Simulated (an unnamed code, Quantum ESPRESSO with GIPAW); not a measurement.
# Al(OH)3: NMR parameters from first principles, part 2 of 2

What would the 1H NMR spectrum of Al(OH)3 look like, and which site gives which line?

Quantum ESPRESSO with GIPAW; PBEsol.

So far. Step 3 (Magnetic response): In this run the largest span is that of O(1) (site symmetry 1), with principal values 191.7, 209.6 and 227.5 ppm.

### 4. Quadrupolar couplings

Level of this step: DFT, PBEsol, plane-wave PAW, default files, scalar-relativistic, field gradients (unnamed code).

2H, 27Al and 17O have a quadrupole moment, which couples to the field gradient and broadens the lines. The gradient is a property of the ground-state density and needs no response; it is taken from a second code that counts the whole PAW charge. C_Q = eQV_zz/h, with Q = 0.00285783 barn for 2H, 0.1466 barn for 27Al, -0.02558 barn for 17O.

This step: DFT, PBEsol, plane-wave PAW, default files (PAW set soft_2), scalar-relativistic, field gradients (unnamed code), on the same atoms.

Contents of input.yaml:

```yaml
crystal:
  lattice:
    - [4.959562, 0.0, 0.0]
    - [-2.417044, 4.545396, 0.0]
    - [-0.787969, -1.787397, 4.814397]
  atoms:
    - { symbol: Al, position: [0.1707973093, 0.3310148946, 0.9998573913] }
    - { symbol: Al, position: [0.8488663182, 0.6893075441, 0.002512915] }
    - { symbol: O, position: [0.8006668693, 0.9295984782, 0.7990063116] }
    - { symbol: O, position: [0.5770443765, 0.7217496246, 0.2248983882] }
    - { symbol: O, position: [0.23217725, 0.0948107519, 0.2135629138] }
    - { symbol: O, position: [0.0657790978, 0.5491558521, 0.8006240622] }
    - { symbol: O, position: [0.9574126157, 0.478093323, 0.2272678197] }
    - { symbol: O, position: [0.4403566097, 0.2961250735, 0.7853631076] }
    - { symbol: H, position: [0.7240915827, 0.845762035, 0.5913778445] }
    - { symbol: H, position: [0.4742329459, 0.1211081317, 0.7767327333] }
    - { symbol: H, position: [0.749861836, 0.3191092011, 0.2338735419] }
    - { symbol: H, position: [0.0746146897, 0.5510917596, 0.6127876098] }
    - { symbol: H, position: [0.2918714588, 0.1793363535, 0.4208398965] }
    - { symbol: H, position: [0.5173260402, 0.8767369771, 0.2124964646] }
kpoints:
  mp_grid: { grid: [4, 4, 4] }
scf:
  occupations: { method: fixed }
hamiltonian:
  xc: pbesol
  pseudopotentials: { kind: paw, frozen_core: stored }
output:
  forces: false
  stress: false
  efg:
    quadrupole_moments_barn: { Al: 0.1466, O: -0.02558, H: 0.00285783 }
```

Started as:

```sh
dft run input.yaml --threads 4 --pin off --max-ram 16384MiB --backend cpu --events-out ev --progress --plain --runs-dir out
```

Log:

```text
[... set-up, SCF cycles and energies left out ...]
--- PAW observables at the nuclei: V_zz in 10²¹ V/m², potentials from the cell's mean, atoms counted from 1 ---
  atom   1  Al V_zz =    -0.629984   η = 0.8505   by run symmetry: allowed   C_q = -2.2331 MHz
  atom   2  Al V_zz =    +0.962217   η = 0.3749   by run symmetry: allowed   C_q = +3.4108 MHz
  atom   3  O  V_zz =   +10.097897   η = 0.5872   by run symmetry: allowed   C_q = -6.2458 MHz
  atom   4  O  V_zz =   +11.096810   η = 0.2901   by run symmetry: allowed   C_q = -6.8636 MHz
  atom   5  O  V_zz =    +9.232562   η = 0.4080   by run symmetry: allowed   C_q = -5.7105 MHz
  atom   6  O  V_zz =   +11.699715   η = 0.6678   by run symmetry: allowed   C_q = -7.2365 MHz
  atom   7  O  V_zz =   +11.737266   η = 0.3191   by run symmetry: allowed   C_q = -7.2598 MHz
  atom   8  O  V_zz =   +11.270357   η = 0.2040   by run symmetry: allowed   C_q = -6.9710 MHz
  atom   9  H  V_zz =    +3.008750   η = 0.0571   by run symmetry: allowed   C_q = +0.2079 MHz
  atom  10  H  V_zz =    +3.760037   η = 0.0083   by run symmetry: allowed   C_q = +0.2598 MHz
  atom  11  H  V_zz =    +3.875870   η = 0.0271   by run symmetry: allowed   C_q = +0.2678 MHz
  atom  12  H  V_zz =    +3.517728   η = 0.0504   by run symmetry: allowed   C_q = +0.2431 MHz
  atom  13  H  V_zz =    +2.997248   η = 0.0390   by run symmetry: allowed   C_q = +0.2071 MHz
  atom  14  H  V_zz =    +3.762844   η = 0.0433   by run symmetry: allowed   C_q = +0.2600 MHz
[the lines on potentials at the nuclei are left out]
```

Elapsed: 2.3 s, on 4 threads of Arm Neoverse V2, shared host; peak memory 0.39 GiB; 8.6 s of CPU time.

Among nuclei of half-integer spin the second-order effect is largest for 17O on O(4) (spin 5/2, C_Q -7.24 MHz): at 9.4 T it moves the centre of gravity of the MAS line by -123 ppm from δ_iso, and by a quarter of that at twice the field, by δ_Q = −(3/40)(C_Q/ν0)²(1 + η²/3)[I(I+1) − 3/4]/[I²(2I−1)²] × 10⁶ ppm with ν0 = 54.3 MHz.

### 5. Sites, surroundings and shifts

Spectra are read against a reference compound, and shifts rise as shieldings fall. A slope other than one corrects for the functional's tendency to overstate or understate differences of shielding. For ¹H and ⁷Li, with little paramagnetic shielding, slope and scatter come mostly from geometry, vibration and the shape term.

Reference lines, from the same functional and files: 1H: δ = (29.71 − σ) / 1.204, zero at TMS, fitted to 11 measured values, from Ca(BH4)2, Ca(OH)2, CsH2PO4, LiBH4, LiH, MgH2, NaH, NaOH and NH4H2PO4, with a scatter of 0.61 ppm r.m.s., with σ taken with the shape term of a sphere (8.5 ppm here). Kinds of site that fitted badly were split off after the misses were seen, so the scatter is that of the points kept.

Covalently bonded atoms count as neighbours within 1.18 times the sum of their radii. Otherwise a cation's neighbours lie within 1.2 times its shortest bond (1.3 for large cations, each anion's radius taken off where they differ), and an anion's are the cations that count it.

| site | atom no. | atoms in cell | surroundings | bonds (Å) | δ_iso (ppm) | C_Q (MHz) | η_Q |
| --- | --- | --- | --- | --- | --- | --- | --- |
| Al(1) | 1 | 1 | AlO6 | 1.88 to 1.96 | - | -2.23 | 0.85 |
| Al(2) | 2 | 1 | AlO6 | 1.87 to 1.97 | - | 3.41 | 0.37 |
| O(1) | 3 | 1 | hydroxyl; 3 neighbours | 1.00 to 1.89 | - | -6.25 | 0.59 |
| O(2) | 4 | 1 | hydroxyl; 3 neighbours | 0.98 to 1.96 | - | -6.86 | 0.29 |
| O(3) | 5 | 1 | hydroxyl; 3 neighbours | 1.00 to 1.94 | - | -5.71 | 0.41 |
| O(4) | 6 | 1 | hydroxyl; 3 neighbours | 0.99 to 1.88 | - | -7.24 | 0.67 |
| O(5) | 7 | 1 | hydroxyl; 3 neighbours | 0.98 to 1.95 | - | -7.26 | 0.32 |
| O(6) | 8 | 1 | hydroxyl; 3 neighbours | 0.98 to 1.97 | - | -6.97 | 0.20 |
| H(1) | 9 | 1 | bound to O, H bond to O at 1.77 Å | 1.000 | 5.99 | 0.208 | 0.06 |
| H(2) | 10 | 1 | bound to O, H bond to O at 2.26 Å | 0.984 | 2.50 | 0.260 | 0.01 |
| H(3) | 11 | 1 | bound to O, H bond to O at 2.24 Å | 0.981 | 1.76 | 0.268 | 0.03 |
| H(4) | 12 | 1 | bound to O, H bond to O at 1.89 Å | 0.986 | 4.47 | 0.243 | 0.05 |
| H(5) | 13 | 1 | bound to O, H bond to O at 1.77 Å | 1.001 | 5.99 | 0.207 | 0.04 |
| H(6) | 14 | 1 | bound to O, H bond to O at 2.18 Å | 0.984 | 2.58 | 0.260 | 0.04 |

The 2 Al sites spread over 0.6 ppm in shielding, from Al(2) (least shielded) to Al(1). The 6 O sites spread over 14.6 ppm in shielding, from O(2) (least shielded) to O(4). The 6 H sites spread over 5.10 ppm in shielding, from H(1) (least shielded) to H(3).

Simulated spectrum: 1H MAS at 30 kHz, 20 T (851.5 MHz), lines broadened by 0.5 ppm; rigid lattice, with dipolar and J couplings left out. Its lines over 1.5 % of the strongest:

| δ (ppm) | area |
| --- | --- |
| 5.99 | 0.98 |
| 4.47 | 0.49 |
| 2.54 | 1.00 |
| 1.76 | 0.50 |

At this broadening the 6 sites give 4 resolved isotropic lines.

Simulated spectrum: 27Al fast MAS, 7.05 T (78.3 MHz), central transition to second order, lines broadened by 1 ppm; the axis counts ppm from the isotropic position of Al(1), as −Δσ; rigid lattice, with dipolar and J couplings and satellite transitions left out.

offset (ppm), intensity and a bar:
```
      5.1       0.00 
      3.9       0.00 
      2.7       0.00 
      1.5       0.01 
      0.4       0.05 #
     -0.8       0.27 ########
     -2.0       0.41 ############
     -3.1       0.47 ##############
     -4.3       0.57 #################
     -5.5       0.79 ########################
     -6.6       0.99 ##############################
     -6.8       1.00 ##############################
     -7.8       0.64 ###################
     -9.0       0.44 #############
    -10.2       0.38 ############
    -11.4       0.36 ###########
    -12.6       0.32 ##########
    -13.8       0.25 #######
    -14.9       0.27 ########
    -15.5       0.31 #########
    -16.1       0.26 ########
    -17.3       0.16 #####
    -18.4       0.13 ####
    -19.6       0.11 ###
    -20.8       0.08 ##
    -22.0       0.03 #
    -23.1       0.03 #
    -24.3       0.03 #
    -25.5       0.03 #
    -26.6       0.03 #
    -27.8       0.02 #
    -29.0       0.00 
    -30.1       0.00 
    -31.3       0.00 
    -32.5       0.00 
    -33.6       0.00
```

Most prominent maxima (ppm: height): -6.8: 1.00, -15.5: 0.31.

### 6. Results

| Item | Value |
| --- | --- |
| 1H shift | 5.99, 5.99, 4.47, 2.58, 2.50, 1.76 ppm |
| 2H size of C_Q | 0.208, 0.207, 0.243, 0.260, 0.260, 0.268 MHz |
| 27Al shielding without shape term | 533.8, 534.5 ppm |
| 27Al size of C_Q | 3.41, 2.23 MHz |
| 17O shielding without shape term | 195.6, 196.8, 200.6, 202.4, 209.6, 210.1 ppm |
| 17O size of C_Q | 6.86, 6.97, 7.26, 5.71, 6.25, 7.24 MHz |

What this shows: 1H has 6 sites, with shifts from 5.99 ppm (H(1)) to 1.76 ppm (H(3)). The closest two lie 0.0044 ppm apart, less than the scatter of the reference line; errors within one crystal cancel in part, but their order is not certain. No sound run at another cutoff or mesh is at hand, so convergence rests on the f-sum rule and on experience with these files. Hydrogen's values are less sure: spans of ¹H carry errors of some ppm on PAW files, the bulk susceptibility matters on its narrow scale, and it is treated as a fixed classical nucleus at 0 K. In PBE checks against another PAW code, field gradients made this way came out (cores as stored) 4 to 9 % larger on O (three silicas and corundum) and 6 % smaller on Al (corundum alone). This build of gipaw.x prints that it is not audited and that its numbers are no references by themselves. It also reports spline_ps as false although the input sets it; why was not traced. The field gradients use PAW files made for PBE.

[Banner, clock, file and message-heading lines were taken out of the pw.x and gipaw.x logs.]

[Logs are printed without paths, hosts, clocks, repeated set-up lines and the standing remarks that a program may print on its own settings, such as how far it seeks lower states.]

[Hosts, paths, dates, database ids (printed as entryN), source tags and the programs' standing remarks are cut or masked in the printed files.]

[Where no reference line passes its bar on scatter, no shift is given, so a measured shift of this compound may stand uncompared.]

[This study's Quantum ESPRESSO runs used a patched development version (8.0dev).]
